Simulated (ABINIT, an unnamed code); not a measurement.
# MgF2 (Sellaite): one start, several treatments of the self-energy, part 2 of 2

Wanted: the gap of MgF2 (Sellaite) under several approximations, with cost.

ABINIT 10.8.3; PBE and many-body steps on it, plane waves. Known limits of the many-body steps: not at the basis limit; coarse k mesh.

So far. Step 5 (G0W0, von der Linden-Horsch plasmon pole): Against G0W0 in ABINIT (4×4×4 mesh, 103 bands, screening to 141.5 eV, Godby-Needs plasmon pole), the gap moves by +0.177 eV. Step 6 (G0W0, Hybertsen-Louie plasmon pole): Against G0W0 in ABINIT (4×4×4 mesh, 103 bands, screening to 141.5 eV, Godby-Needs plasmon pole), the gap moves by +0.481 eV.

## 7. One-shot Hartree-Fock

This step: one-shot Hartree-Fock on PBE, plane waves, norm-conserving pseudopotentials.

File run.abi:

```
acell 3*1.0 Angstrom
rprim 
  4.625000000000 0.000000000000 0.000000000000
  0.000000000000 4.625000000000 0.000000000000
  0.000000000000 0.000000000000 3.052000000000
ntypat 2
znucl 12 9
natom 6
typat 1 1 2 2 2 2
xred 
  0.000000000000 0.000000000000 0.000000000000
  0.500000000000 0.500000000000 0.500000000000
  0.303000000000 0.303000000000 0.000000000000
  0.197000000000 0.803000000000 0.500000000000
  0.697000000000 0.697000000000 0.000000000000
  0.803000000000 0.197000000000 0.500000000000
pp_dirpath "pseudos"
pseudos "Mg.upf, F.upf"
ecut 38
ngkpt 4 4 4
nshiftk 1
shiftk 0 0 0
kptopt 1
chksymbreak 0
istwfk *1
occopt 1
irdwfk 1
optdriver 4
nband 28
gwcalctyp 5
ecutsigx 38
symsigma 1
nkptgw 1
kptgw 
  0.0000000000 0.0000000000 0.0000000000
bdgw 
  22 27
ixc_sigma 40
fftgw 31
indata_prefix "in"
outdata_prefix "out"
tmpdata_prefix "tmp"
```

Run with:

```
$ OMP_NUM_THREADS=1 mpirun -n 4 abinit run.abi > log
```

What it wrote:

```text
.Version 10.8.3 of ABINIT. v10.8.2 released Aug 2026.

 Symmetries : space group P4_2/m n m (#136); Bravais tP (primitive tetrag.)
[... echo of the input left out ...]
== DATASET  1 ==================================================================
-   mpi_nproc: 4, omp_nthreads: 1 (-1 if OMP is not activated)

--- !DatasetInfo
iteration_state: {dtset: 1, }
dimensions: {natom: 6, nkpt: 18, mband: 28, nsppol: 1, nspinor: 1, nspden: 1, mpw: 4960, }
cutoff_energies: {ecut:  38.0, pawecutdg:  -1.0, }
[...]
25   7.219 -11.043  -6.580   0.000   1.000   0.000  -6.580   4.463  11.682
       26  12.373 -10.209  -5.029   0.000   1.000   0.000  -5.029   5.180  17.553
       27  12.373 -10.209  -5.029   0.000   1.000   0.000  -5.029   5.180  17.553

== END DATASET(S) ==============================================================
================================================================================

 -outvars: echo values of variables after computation  --------
           etotal      0.0000000000E+00
            nband          28
             nkpt          18
          spgroup         136
 [... the other variables as echoed above ...]

 Calculation completed.
```

This step gave:

| Property | Result |
| --- | --- |
| quasiparticle gap on the points computed | 19.42 eV |
| starting gap on the mesh | 7.151 eV |
| k of the valence top | 0, 0, 0 |
| k of the conduction bottom | 0, 0, 0 |
| least direct quasiparticle gap on the computed points | 19.42 eV |

Against G0W0 in ABINIT (4×4×4 mesh, 103 bands, screening to 141.5 eV, Godby-Needs plasmon pole), the gap moves by +8.283 eV.

## 8. Screening, 4×4×4 mesh, 103 bands, screening to 141.5 eV

This step: RPA screening on PBE, plane waves, norm-conserving pseudopotentials.

Edit run.abi of step 7 so:

```diff
@@ -27,14 +27,14 @@
 irdwfk 1
-optdriver 4
-nband 28
-gwcalctyp 5
-ecutsigx 38
-symsigma 1
-nkptgw 1
-kptgw 
-  0.0000000000 0.0000000000 0.0000000000
-bdgw 
-  22 27
-ixc_sigma 40
-fftgw 31
+optdriver 3
+nband 103
+ecuteps 5.2
+inclvkb 2
+awtr 1
+symchi 1
+gwcalctyp 2
+nfreqre 16
+freqremax 40 eV
+nfreqim 8
+spmeth 1
+nomegasf 120
 indata_prefix "in"
```

What it wrote:

```text
.Version 10.8.3 of ABINIT. v10.8.2 released Aug 2026.

 Symmetries : space group P4_2/m n m (#136); Bravais tP (primitive tetrag.)
[... echo of the input left out ...]
== DATASET  1 ==================================================================
-   mpi_nproc: 4, omp_nthreads: 1 (-1 if OMP is not activated)

--- !DatasetInfo
iteration_state: {dtset: 1, }
dimensions: {natom: 6, nkpt: 18, mband: 103, nsppol: 1, nspinor: 1, nspden: 1, mpw: 4960, }
cutoff_energies: {ecut:  38.0, pawecutdg:  -1.0, }
electrons: {nelect:   4.80000000E+01, charge:   0.00000000E+00, occopt:   1.00000000E+00, tsmear:   1.00000000E-02, }

 SCREENING: Calculation of the susceptibility and dielectric matrices

 Based on a program developped by R.W. Godby, V. Olevano, G. Onida, and L. Reining.
 Incorporated in ABINIT by V. Olevano, G.-M. Rignanese, and M. Torrent.
.Using double precision arithmetic ; gwpc =  8

[... cell and pseudopotentials left out ...]
--------------------------------------------------------------------------------

 ==== K-mesh for the wavefunctions ====
 Number of points in the irreducible wedge :    18
[... list of points left out ...]
 Together with 16 symmetry operations and time-reversal symmetry
 yields    64 points in the full Brillouin Zone.

 ==== Q-mesh for the screening function ====
 Number of points in the irreducible wedge :    18
[... list of points left out ...]
 Together with 16 symmetry operations and time-reversal symmetry
 yields    64 points in the full Brillouin Zone.

 setmesh: FFT mesh size selected  =    36x   36x   24
          total number of points  =        31104

 vcoul_init : cutoff-mode = AUXILIARY_FUNCTION
 q-points for optical limit:   1
     1)      0.000010    0.000020    0.000030

- screening: taking advantage of time-reversal symmetry
- Maximum band index for partially occupied states nbvw = 24
- Remaining bands to be divided among processors   nbcw = 79
- Number of bands treated by each node ~19

 Number of electrons calculated from density =   48.0000; Expected =   48.0000
 average of density, n =  0.108952
 r_s =    1.2988
 omega_plasma =   31.8401 [eV]

 calculating chi0 at frequencies [eV] :
  1    0.000000E+00    0.000000E+00
  2    2.666667E+00    0.000000E+00
  3    5.333333E+00    0.000000E+00
[...]
23    0.000000E+00    8.109110E+01
 24    0.000000E+00    1.141771E+02

--------------------------------------------------------------------------------
  q-point number  1        q = ( 0.000000, 0.000000, 0.000000) [r.l.u.]
--------------------------------------------------------------------------------
[... chi0 elements left out ...]
  [... further frequencies ...]

 No. of calculated frequencies >  15, stop printing
 For q-point:  0.000010 0.000020 0.000030
  dielectric constant =   1.9430
  dielectric constant without local fields =   2.0367

  Average fulfillment of the sum rule on Im[epsilon] for q-point    1 :     41.63  [%]
[... wings left out ...]
  q-point number  2        q = ( 0.250000, 0.000000, 0.000000) [r.l.u.]
--------------------------------------------------------------------------------
[... chi0 elements left out ...]
  [... further frequencies ...]

 No. of calculated frequencies >  15, stop printing
  Average fulfillment of the sum rule on Im[epsilon] for q-point    2 :     52.95  [%]

 [... 16 further q-points ...]
```

Numbers from this step:

- ε∞ with local fields, on this mesh, along the program's q direction: 1.943
- the same without local fields: 2.037
- plasma frequency: 31.84 eV
- plane waves in the screening matrix: 257

## 9. G0W0, contour deformation

This step: G0W0 on PBE, plane waves, norm-conserving pseudopotentials.

Edit run.abi of step 8 so:

```diff
@@ -27,14 +27,14 @@
 irdwfk 1
-optdriver 3
+optdriver 4
 nband 103
+gwcalctyp 2
+ecutsigx 38
+symsigma 1
+nkptgw 1
+kptgw 
+  0.0000000000 0.0000000000 0.0000000000
+bdgw 
+  22 27
 ecuteps 5.2
-inclvkb 2
-awtr 1
-symchi 1
-gwcalctyp 2
-nfreqre 16
-freqremax 40 eV
-nfreqim 8
-spmeth 1
-nomegasf 120
+irdscr 1
 indata_prefix "in"
```

What it wrote:

```text
.Version 10.8.3 of ABINIT. v10.8.2 released Aug 2026.

 Symmetries : space group P4_2/m n m (#136); Bravais tP (primitive tetrag.)
[... echo of the input left out ...]
== DATASET  1 ==================================================================
-   mpi_nproc: 4, omp_nthreads: 1 (-1 if OMP is not activated)

--- !DatasetInfo
iteration_state: {dtset: 1, }
dimensions: {natom: 6, nkpt: 18, mband: 103, nsppol: 1, nspinor: 1, nspden: 1, mpw: 4960, }
cutoff_energies: {ecut:  38.0, pawecutdg:  -1.0, }
[...]
23  -0.260 -23.179 -30.856   4.837   0.822  -0.217 -25.513  -2.334  -2.594
[...]
27  12.373 -10.209  -5.029  -2.975   0.890  -0.124  -8.247   1.962  14.335
       27   0.000   0.000   0.000  -0.002   0.000   0.000  -0.001  -0.001  -0.001

== END DATASET(S) ==============================================================
================================================================================

 -outvars: echo values of variables after computation  --------
           etotal      0.0000000000E+00
            nband         103
             nkpt          18
          spgroup         136
 [... the other variables as echoed above ...]

 Calculation completed.
```

Numbers from this step:

```
G0W0 gap on the points computed              : 11.11 eV
starting gap on the mesh                     : 7.151 eV
k of the valence top                         : 0, 0, 0
k of the conduction bottom                   : 0, 0, 0
least direct G0W0 gap on the computed points : 11.11 eV
```

Against G0W0 in ABINIT (4×4×4 mesh, 103 bands, screening to 141.5 eV, Godby-Needs plasmon pole), the gap moves by −0.029 eV.

## 10. Side by side

```
                                     run   mesh  bands  screening cutoff (eV)  DFT gap (eV)  gap on the mesh (eV)  direct (eV)  ε∞ used
          G0W0, Godby-Needs plasmon pole  4×4×4    103                  141.5         7.151                11.135       11.135     1.94
G0W0, von der Linden-Horsch plasmon pole  4×4×4    103                  141.5         7.151                11.312       11.312     1.94
      G0W0, Hybertsen-Louie plasmon pole  4×4×4    103                  141.5         7.151                11.616       11.616     1.94
                   one-shot Hartree-Fock  4×4×4      -                      -         7.151                19.418       19.418        -
               G0W0, contour deformation  4×4×4    103                  141.5         7.151                11.106       11.106     1.94
```

## 11. Summary of results

| Quantity | Value |
| --- | --- |
| G0W0, Godby-Needs plasmon pole | 11.135 eV |
| G0W0, von der Linden-Horsch plasmon pole | 11.312 eV |
| G0W0, Hybertsen-Louie plasmon pole | 11.616 eV |
| one-shot Hartree-Fock | 19.418 eV |
| G0W0, contour deformation | 11.106 eV |
| known limits | not at the basis limit; coarse k mesh |

G0W0, von der Linden-Horsch plasmon pole: +0.177 eV against G0W0, Godby-Needs plasmon pole. G0W0, Hybertsen-Louie plasmon pole: +0.481 eV against G0W0, Godby-Needs plasmon pole. One-shot Hartree-Fock: +8.283 eV against G0W0, Godby-Needs plasmon pole. G0W0, contour deformation: −0.029 eV against G0W0, Godby-Needs plasmon pole. Bare exchange alone opens the gap to 19.42 eV; against G0W0, correlation takes back 8.28 eV. Bands and cutoff are finite, so the gap is not at the basis limit. The miss can reach some tenths of an eV and take either sign; the mesh is an error of its own. In the G0W0 runs levels were corrected at 1 k point alone, so a gap called «on the mesh» is the least over those, and an edge elsewhere would be missed. The 4×4×4 mesh is coarse for this cell, which bears on the long-range parts of exchange and screening.

[Paths, hosts, dates, memory and timing lines, banners, echoed tables and standing remarks are left out of the program output.]

[Logs are printed without paths, hosts, clocks, repeated set-up lines and the standing remarks that a program may print on its own settings, such as how far it seeks lower states.]

[Runs of the session that timed out or met a known fault of the program may be left out.]

[Hosts, paths, dates, database ids (printed as entryN), source tags and the programs' standing remarks are cut or masked in the printed files.]

[G0W0 gaps are taken among the corrected bands and points alone; a level outside them can change the order at an edge.]

[Where the unnamed code stands beside ABINIT at settings called matched, ABINIT's density can come from a denser mesh and the files from another edition; pairs whose starting gaps differed by over 0.03 eV were left out, so agreement reads better than it is.]
